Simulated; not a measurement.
# Bi (R-3m, 2 atoms in the cell): zone-centre modes under pressure

Aim: how do the optical modes of Bi (R-3m, 2 atoms in the cell) move with volume?

Program: an electronic-structure code. Level of theory: DFT LDA, scalar-relativistic, plane waves, PAW; PAW set soft_1. Results are calculated unless marked as measured.

**Measured values to reproduce.**

For Bi, rhombohedral (rhombohedral powder, earlier literature), “The Crystalline Structure of Thin Bismuth Layers Grown on Silicon (111) Substrates” (2022, pmc:9323643) quotes earlier work: Raman mode (Eg) 69 cm⁻¹ [literature value for powder, quoted for comparison]; Raman mode (A1g) 94.5 cm⁻¹ [literature value for powder, quoted for comparison; the paper's table prints 94].

This is a report of a sequence of runs, with most program output left out.

The database entry behind the starting cell lists a temperature near 78 K, so it need not match the best structure at ambient conditions.

### 1. The starting structure

It takes space group R-3m (No. 166, trigonal). Conventional cell: a = 4.535 Å, b = 4.535 Å, c = 11.814 Å, α = 90.00°, β = 90.00°, γ = 120.00°. Bi has 3 Bi at 3.06 Å nearest.

### 2. Relaxation

The cell and atoms are relaxed, since residual forces and stress would shift the frequencies.

The input, input.yaml:

```yaml
crystal:
  lattice:
    - [2.2675, 1.3091417354, 3.938]
    - [-2.2675, 1.3091417354, 3.938]
    - [0.0, -2.6182834708, 3.938]
  atoms:
    - { symbol: Bi, position: [0.234, 0.234, 0.234] }
    - { symbol: Bi, position: [0.766, 0.766, 0.766] }
kpoints:
  mp_grid: { grid: [12, 12, 12] }
hamiltonian:
  xc: lda
  pseudopotentials: { kind: paw, paw: { folder: soft_1 }, xc_functional: pbe }
scf:
  occupations: { method: gaussian, width: 0.1 }
output:
  forces: true
  stress: true
  eigenvalues: true
relax:
  adjacent_minimum: "off"
  f_tol: 0.005
  max_steps: 80
  cell: { stress_tol: 0.05 }
```

Command:

```bash
dft run input.yaml --threads 4 --pin off --max-ram 10240MiB --backend cpu --events-out ev --progress --plain --runs-dir out
```

Run time: 15 s. Hardware: 4 threads of Arm Neoverse V2, shared host; peak memory 0.5 GiB.

The steps of the relaxation:

| step | energy less that of the first step (eV) | largest force component (eV/Å) | pressure (GPa) | volume (Å³) |
| --- | --- | --- | --- | --- |
| 1 | 0.0000 | 0.0733 | -1.45 | 70.14 |
| 2 | -0.0133 | 0.1056 | 0.60 | 66.83 |
| 3 | -0.0163 | 0.0241 | -0.01 | 67.35 |
| 4 | -0.0175 | 0.0113 | 0.04 | 66.94 |
| 5 | -0.0176 | 0.0043 | 0.01 | 67.04 |
| 6* | -0.0173 | 0.0043 | 0.01 | 67.04 |

Relaxation steps marked * repeat the geometry before them on a plane-wave basis chosen anew for their cell, so energy and pressure can jump there.

The run keeps the 12 symmetry operations that it works with, so distortions that break them were not tested.

| conventional cell, symmetrised | before | after | change |
| --- | --- | --- | --- |
| a (Å) | 4.535 | 4.494 | -0.9 % |
| b (Å) | 4.535 | 4.494 | -0.9 % |
| c (Å) | 11.814 | 11.497 | -2.7 % |
| volume (Å³/atom) | 35.07 | 33.52 | -4.4 % |

The atoms that moved most (Å, as changes of fractional coordinates times the final cell):

| atom | dx | dy | dz | length |
| --- | --- | --- | --- | --- |
| Bi1 | 0.000 | 0.000 | 0.036 | 0.036 |
| Bi2 | 0.000 | 0.000 | -0.036 | 0.036 |

Final coordinates:

```
Bi
1.0
     2.24722    1.29743    3.83227
    -2.24722    1.29743    3.83227
     0.00000   -2.59487    3.83227
Bi
2
Direct
  0.23715 0.23715 0.23715
  0.76285 0.76285 0.76285
```

This step gave:

* pressure: 0.009149 GPa
* volume per atom: 33.52 Å³
* gap on the k-mesh: 0 eV

In this step the volume went from 35.07 to 33.52 Å³/atom.

### 3. Tight relaxation

Phonons need small forces and stress, so the relaxation is finished with tight tolerances on 12×12×12 k points.

input.yaml, the sections that differ from step 2:

```yaml
crystal:
  lattice:
    - [2.2472197479, 1.2974329264, 3.8322675127]
    - [-2.2472197479, 1.2974329264, 3.8322675127]
    - [0.0, -2.5948658527, 3.8322675127]
  atoms:
    - { symbol: Bi, position: [0.2371546, 0.2371546, 0.2371546] }
    - { symbol: Bi, position: [0.7628454, 0.7628454, 0.7628454] }
scf:
  occupations: { method: methfessel_paxton, width: 0.2 }
relax:
  adjacent_minimum: "off"
  f_tol: 0.001
  max_steps: 60
  cell: { stress_tol: 0.01 }
# kpoints, hamiltonian, output: as in step 2
```

Run time: 12 s. Hardware: 4 threads; peak memory 0.49 GiB.

Little changed from the start: no atom moved by 0.005 Å and no cell edge by 0.1 %.

This step gave:

```
pressure : 0.001474 GPa
```

The largest force component left is 0.17 meV/Å and the pressure is 0.001 GPa, within the tolerances set. The cell now holds 33.52 Å³/atom.

### 4. Modes at rest

Phonons follow from the second derivative of the energy, found here by linear response.

The modes at rest are the reference of the series.

input.yaml, the sections that differ from step 3:

```yaml
crystal:
  lattice:
    - [2.2469292075, 1.2972651828, 3.8335573853]
    - [-2.2469292075, 1.2972651828, 3.8335573853]
    - [0.0, -2.5945303656, 3.8335573853]
  atoms:
    - { symbol: Bi, position: [0.2371620086, 0.2371620086, 0.2371620086] }
    - { symbol: Bi, position: [0.7628379914, 0.7628379914, 0.7628379914] }
output:
  eigenvalues: true
phonons:
  method: dfpt
# kpoints, hamiltonian, scf: as in step 3
# relax: removed
```

Run time: 31 s. Hardware: 4 threads; peak memory 1.7 GiB.

This step gave:

```
sum-rule residual before enforcement                    : 2.54e-4 eV/Å²
point group                                             : -3m
highest optical mode at the zone centre (no LO-TO term) : 99.58 cm⁻¹
lowest optical zone-centre mode                         : 64.24 cm⁻¹
```

Patterns of degenerate modes are one choice out of their space. Modes at Γ:

| mode | frequency (cm⁻¹) | symmetry |
| --- | --- | --- |
| 1 | 0.0 | acoustic |
| 2 | 0.0 | acoustic |
| 3 | 0.0 | acoustic |
| 4 | 64.2 | Eg |
| 5 | 64.2 | Eg |
| 6 | 99.6 | A1g |

Displacements in mode 5 (64.2 cm⁻¹), the largest set to 1:
```
Bi1  0.00  1.00  0.00
Bi2  0.00 -1.00  0.00
```

Displacements in mode 6 (99.6 cm⁻¹), the largest set to 1:
```
Bi1  0.00  0.00  1.00
Bi2  0.00  0.00 -1.00
```

Before it was imposed, the acoustic sum rule was missed by 2.5e-4 eV/Å². Small misses are needed for a sound result but don't prove that mesh and cutoff are converged. The lowest optical mode is real, 64.2 cm⁻¹.

### 5. A member of the series: 1.06 times the volume at rest

The cell is set to 1.06 times the volume at rest, and shape and atoms relax at that volume.

input.yaml, the sections that differ from step 4:

```yaml
crystal:
  lattice:
    - [2.2783184074, 1.3153877458, 3.9523716471]
    - [-2.2783184074, 1.3153877458, 3.9523716471]
    - [0.0, -2.6307754916, 3.9523716471]
  atoms:
    - { symbol: Bi, position: [0.235082743, 0.235082743, 0.235082743] }
    - { symbol: Bi, position: [0.764917257, 0.764917257, 0.764917257] }
output:
  forces: true
  stress: true
  eigenvalues: true
relax:
  adjacent_minimum: "off"
  f_tol: 0.001
  max_steps: 60
  cell: { stress_tol: 0.01, fix: [volume] }
# kpoints, hamiltonian, scf: as in step 4
# phonons: removed
```

Run time: 14 s. Hardware: 4 threads; peak memory 0.5 GiB; 52 s of CPU time.

Relaxation path:

| step | energy less that of the first step (eV) | largest force component (eV/Å) | pressure (GPa) | volume (Å³) |
| --- | --- | --- | --- | --- |
| 1 | 0.0000 | 0.0788 | -2.29 | 71.07 |
| 2 | -0.0009 | 0.0180 | -2.03 | 71.07 |
| 3 | -0.0011 | 0.0017 | -2.03 | 71.07 |
| 4 | -0.0012 | 0.0009 | -2.00 | 71.07 |
| 5* | -0.0012 | 0.0010 | -2.00 | 71.07 |

Relaxation steps marked * repeat the geometry before them on a plane-wave basis chosen anew for their cell, so energy and pressure can jump there.

The run keeps the 12 symmetry operations that it works with, so distortions that break them were not tested.

| conventional cell, symmetrised | before | after | change |
| --- | --- | --- | --- |
| a (Å) | 4.557 | 4.542 | -0.3 % |
| b (Å) | 4.557 | 4.542 | -0.3 % |
| c (Å) | 11.857 | 11.933 | +0.6 % |
| volume (Å³/atom) | 35.53 | 35.53 | -0.0 % |

The atoms that moved most (Å, as changes of fractional coordinates times the final cell):

| atom | dx | dy | dz | length |
| --- | --- | --- | --- | --- |
| Bi1 | 0.000 | 0.000 | -0.013 | 0.013 |
| Bi2 | 0.000 | 0.000 | 0.013 | 0.013 |

The relaxed structure:

```cif
data_structure
_symmetry_space_group_name_H-M 'P 1'
_symmetry_Int_Tables_number 1
_cell_length_a 4.7643
_cell_length_b 4.7643
_cell_length_c 4.7643
_cell_angle_alpha 56.939
_cell_angle_beta 56.939
_cell_angle_gamma 56.939
_cell_volume 71.07
loop_
_atom_site_label
_atom_site_type_symbol
_atom_site_fract_x
_atom_site_fract_y
_atom_site_fract_z
_atom_site_occupancy
Bi1 Bi 0.23402 0.23402 0.23402 1
Bi2 Bi 0.76598 0.76598 0.76598 1
```

This step gave:

- pressure: -2.002 GPa
- volume per atom: 35.53 Å³

The largest force component left is 0.95 meV/Å, at a pressure of -2.00 GPa.

### 6. Zone-centre modes of the member: 1.06 times the volume at rest

The zone-centre modes follow for 1.06 times the volume at rest.

input.yaml, the sections that differ from step 5:

```yaml
crystal:
  lattice:
    - [2.2710836626, 1.3112107639, 3.9775930388]
    - [-2.2710836626, 1.3112107639, 3.9775930388]
    - [0.0, -2.6224215279, 3.9775930388]
  atoms:
    - { symbol: Bi, position: [0.2340158487, 0.2340158487, 0.2340158487] }
    - { symbol: Bi, position: [0.7659841513, 0.7659841513, 0.7659841513] }
output:
  eigenvalues: true
phonons:
  method: dfpt
# kpoints, hamiltonian, scf: as in step 5
# relax: removed
```

It took 32 s on 4 threads; peak memory 1.8 GiB; 2 min of CPU time.

This step gave:

| Quantity | Value |
| --- | --- |
| sum-rule residual before enforcement | 3.27e-4 eV/Å² |
| highest optical mode at the zone centre (no LO-TO term) | 101.3 cm⁻¹ |
| lowest optical zone-centre mode | 70.2 cm⁻¹ |

Patterns of degenerate modes are one choice out of their space. Modes at Γ:

| mode | frequency (cm⁻¹) | symmetry |
| --- | --- | --- |
| 1 | 0.0 | acoustic |
| 2 | 0.0 | acoustic |
| 3 | 0.0 | acoustic |
| 4 | 70.2 | Eg |
| 5 | 70.2 | Eg |
| 6 | 101.3 | A1g |

Displacements in mode 4 (70.2 cm⁻¹), the largest set to 1:
```
Bi1  0.00  1.00  0.00
Bi2  0.00 -1.00  0.00
```

Displacements in mode 6 (101.3 cm⁻¹), the largest set to 1:
```
Bi1  0.00  0.00  1.00
Bi2  0.00  0.00 -1.00
```

The lowest optical mode is real, 70.2 cm⁻¹, and the highest lies at 101.3 cm⁻¹.

### 7. Relaxation of a member: 0.9 times the volume at rest

The cell is set to 0.9 times the volume at rest, and shape and atoms relax at that volume.

input.yaml, the sections that differ from step 6:

```yaml
crystal:
  lattice:
    - [2.1868736132, 1.2625920693, 3.642301465]
    - [-2.1868736132, 1.2625920693, 3.642301465]
    - [0.0, -2.5251841385, 3.642301465]
  atoms:
    - { symbol: Bi, position: [0.241060623, 0.241060623, 0.241060623] }
    - { symbol: Bi, position: [0.758939377, 0.758939377, 0.758939377] }
output:
  forces: true
  stress: true
  eigenvalues: true
relax:
  adjacent_minimum: "off"
  f_tol: 0.001
  max_steps: 60
  cell: { stress_tol: 0.01, fix: [volume] }
# kpoints, hamiltonian, scf: as in step 6
# phonons: removed
```

The job ended after 11 s (4 threads; peak memory 0.47 GiB).

The steps of the relaxation:

| step | energy less that of the first step (eV) | largest force component (eV/Å) | pressure (GPa) | volume (Å³) |
| --- | --- | --- | --- | --- |
| 1 | 0.0000 | 0.0707 | 6.31 | 60.34 |
| 2 | -0.0007 | 0.0073 | 6.11 | 60.34 |
| 3 | -0.0008 | 0.0010 | 6.12 | 60.34 |
| 4 | -0.0008 | 0.0036 | 6.11 | 60.34 |
| 5 | -0.0008 | 0.0002 | 6.12 | 60.34 |
| 6* | -0.0008 | 0.0002 | 6.12 | 60.34 |

Relaxation steps marked * repeat the geometry before them on a plane-wave basis chosen anew for their cell, so energy and pressure can jump there.

Forces are held to the 12 operations that the run works with; a distortion that breaks them can't arise in this run.

| conventional cell, symmetrised | before | after | change |
| --- | --- | --- | --- |
| a (Å) | 4.374 | 4.380 | +0.1 % |
| b (Å) | 4.374 | 4.380 | +0.1 % |
| c (Å) | 10.927 | 10.895 | -0.3 % |
| volume (Å³/atom) | 30.17 | 30.17 | +0.0 % |

The atoms that moved most (Å, as changes of fractional coordinates times the final cell):

| atom | dx | dy | dz | length |
| --- | --- | --- | --- | --- |
| Bi1 | 0.000 | 0.000 | 0.011 | 0.011 |
| Bi2 | 0.000 | 0.000 | -0.011 | 0.011 |

The relaxed structure:

```xyz
2
Lattice="2.1900 1.2644 3.6318 -2.1900 1.2644 3.6318 0.0000 -2.5288 3.6318" Properties=species:S:1:pos:R:3 pbc="T T T"
Bi    0.0000    0.0000    2.6373
Bi    0.0000    0.0000    8.2581
```

This step gave:

```
pressure        : 6.117 GPa
volume per atom : 30.17 Å³
```

The largest force component left is 0.20 meV/Å, at a pressure of 6.12 GPa.

### 8. Zone-centre modes of the member: 0.9 times the volume at rest

The zone-centre modes follow for 0.9 times the volume at rest.

input.yaml, the sections that differ from step 7:

```yaml
crystal:
  lattice:
    - [2.1900271079, 1.2644127403, 3.6318196687]
    - [-2.1900271079, 1.2644127403, 3.6318196687]
    - [0.0, -2.5288254806, 3.6318196688]
  atoms:
    - { symbol: Bi, position: [0.2420589673, 0.2420589673, 0.2420589673] }
    - { symbol: Bi, position: [0.7579410327, 0.7579410327, 0.7579410327] }
output:
  eigenvalues: true
phonons:
  method: dfpt
# kpoints, hamiltonian, scf: as in step 7
# relax: removed
```

Run time: 26 s. Hardware: 4 threads; peak memory 1.6 GiB; 97 s of CPU time.

Numbers from this step:

```yaml
highest_optical_mode_at_the_zone_centre_no_lo_to_term: 89.02 cm⁻¹
lowest_optical_zone_centre_mode: 47.4 cm⁻¹
```

Patterns of degenerate modes are one choice out of their space. Modes at Γ:

| mode | frequency (cm⁻¹) | symmetry |
| --- | --- | --- |
| 1 | 0.0 | acoustic |
| 2 | 0.0 | acoustic |
| 3 | 0.0 | acoustic |
| 4 | 47.4 | Eg |
| 5 | 47.4 | Eg |
| 6 | 89.0 | A1g |

Displacements in mode 5 (47.4 cm⁻¹), the largest set to 1:
```
Bi1  0.00  1.00  0.00
Bi2  0.00 -1.00  0.00
```

Displacements in mode 6 (89.0 cm⁻¹), the largest set to 1:
```
Bi1  0.00  0.00 -1.00
Bi2  0.00  0.00  1.00
```

The lowest optical mode is real, 47.4 cm⁻¹, and the highest lies at 89.0 cm⁻¹.

Between step 4 and this run (volume ratio 0.9) the value for the highest optical mode at the zone centre (no LO-TO term) moves from 99.6 cm⁻¹ to 89.0 cm⁻¹ (-11 %).

### 9. All members side by side

The members are set side by side, also those not shown above.

Each row is one cell with its response, relaxed at fixed volume as far as symmetry leaves anything free; energies are extrapolated to zero smearing, and E0 is that at rest; shape and atoms are relaxed in each cell where symmetry leaves them free; all runs use 12×12×12 k points and Methfessel-Paxton smearing of 0.2 eV. State of the crystal along the series:

| volume ratio | V (Å³/atom) | pressure (GPa) | E - E0 (meV/atom) | first cell vector (Å) | third cell vector (Å) |
| --- | --- | --- | --- | --- | --- |
| 0.9 | 30.17 | 6.117 | 56.88 | 4.426 | 4.426 |
| 0.92 | 30.84 | 4.553 | 34.61 | 4.465 | 4.465 |
| 0.94 | 31.51 | 3.175 | 18.5 | 4.505 | 4.505 |
| 0.96 | 32.18 | 1.967 | 7.807 | 4.545 | 4.545 |
| 0.98 | 32.85 | 0.9162 | 1.851 | 4.587 | 4.587 |
| 0.99 | 33.19 | 0.4391 | 0.4493 | 4.608 | 4.608 |
| 1 | 33.52 | 0.001474 | 0 | 4.629 | 4.629 |
| 1.02 | 34.19 | -0.7796 | 1.682 | 4.673 | 4.673 |
| 1.04 | 34.86 | -1.442 | 6.374 | 4.718 | 4.718 |
| 1.06 | 35.53 | -2.002 | 13.61 | 4.764 | 4.764 |

Each mode is tracked from rest by its pattern, and modes that stay within 0.3 cm⁻¹ of each other stand once; shape and atoms are relaxed in each cell where symmetry leaves them free; all runs use 12×12×12 k points and Methfessel-Paxton smearing of 0.2 eV. Optical modes along the series:

| V (Å³/atom) | mode 4 Eg (cm⁻¹) | mode 6 A1g (cm⁻¹) |
| --- | --- | --- |
| 30.17 | 47.4 | 89.02 |
| 30.84 | 53.19 | 93.39 |
| 31.51 | 57.55 | 96.23 |
| 32.18 | 60.5 | 98.05 |
| 32.85 | 62.65 | 99.13 |
| 33.19 | 63.36 | 99.34 |
| 33.52 | 64.24 | 99.58 |
| 34.19 | 65.99 | 100 |
| 34.86 | 67.98 | 100.6 |
| 35.53 | 70.2 | 101.3 |

From cubic fits (parabolas where under five rows exist) of ln ω and P against ln V through the rows within about 4 % of rest: γ = −d ln ω / d ln V and dω/dP = γ ω / B. Slopes at rest:

| mode | fitted frequency at rest (cm⁻¹) | Grüneisen parameter γ | dω/dP (cm⁻¹/GPa) |
| --- | --- | --- | --- |
| mode 4 Eg | 64.3 | -1.27 | -1.93 |
| mode 6 A1g | 99.6 | -0.19 | -0.45 |

### 10. What came out

```
members                                                          : 10
highest optical mode at the zone centre (no LO-TO term), at rest : 99.58 cm⁻¹
bulk modulus at rest                                             : 42.3 GPa
mode 4 Eg, γ                                                     : -1.27
mode 6 A1g, γ                                                    : -0.19
```

**Reading.** The series spans -2.0 to 6.1 GPa, and the slope at rest gives a bulk modulus of 42 GPa. Among the modes in the table of slopes γ runs from -1.27 (mode 4 Eg) to -0.19 (mode 6 A1g). A negative γ means that the mode softens under pressure. One k mesh and one cutoff serve the ground states and modes of all volumes. These are harmonic frequencies at zero temperature: anharmonic shifts, linewidths and thermal expansion are left out. Spin-orbit coupling is left out, which can matter for the heavy elements here. With no gap, or one that is small against the smearing, the frequencies hang on the k mesh and the smearing, most of all near Kohn anomalies. The PAW files were made for PBE; the program adapts parts of them to the functional of the run, but their partial waves stay those of PBE, an approximation that was not tested in this session. Only the zone centre was solved, so an instability at another wavevector cannot show here.

Computed beside measured:

| quantity | measured | LDA, PAW; PAW set soft_1 |
| --- | --- | --- |
| Raman mode, Eg (cm⁻¹) | 69 | 64 (-6.9 %) |
| Raman mode, A1g (cm⁻¹) | 94.5 | 100 (+5.4 %) |

Measured values from pmc:9323643 (2022).

**Verdict.** The Raman mode is off by -6.9 %: fair agreement. The Raman mode is off by +5.4 %: fair agreement. The grades are ours: good and fair within 3 and 7 % for the Raman mode. Zero-point motion and thermal expansion are not in the computed Raman mode.

[Logs are printed without paths, hosts, clocks, repeated set-up lines and the standing remarks that a program may print on its own settings, such as how far it seeks lower states.]

[Hosts, paths, dates, database ids (printed as entryN), source tags and the programs' standing remarks are cut or masked in the printed files.]
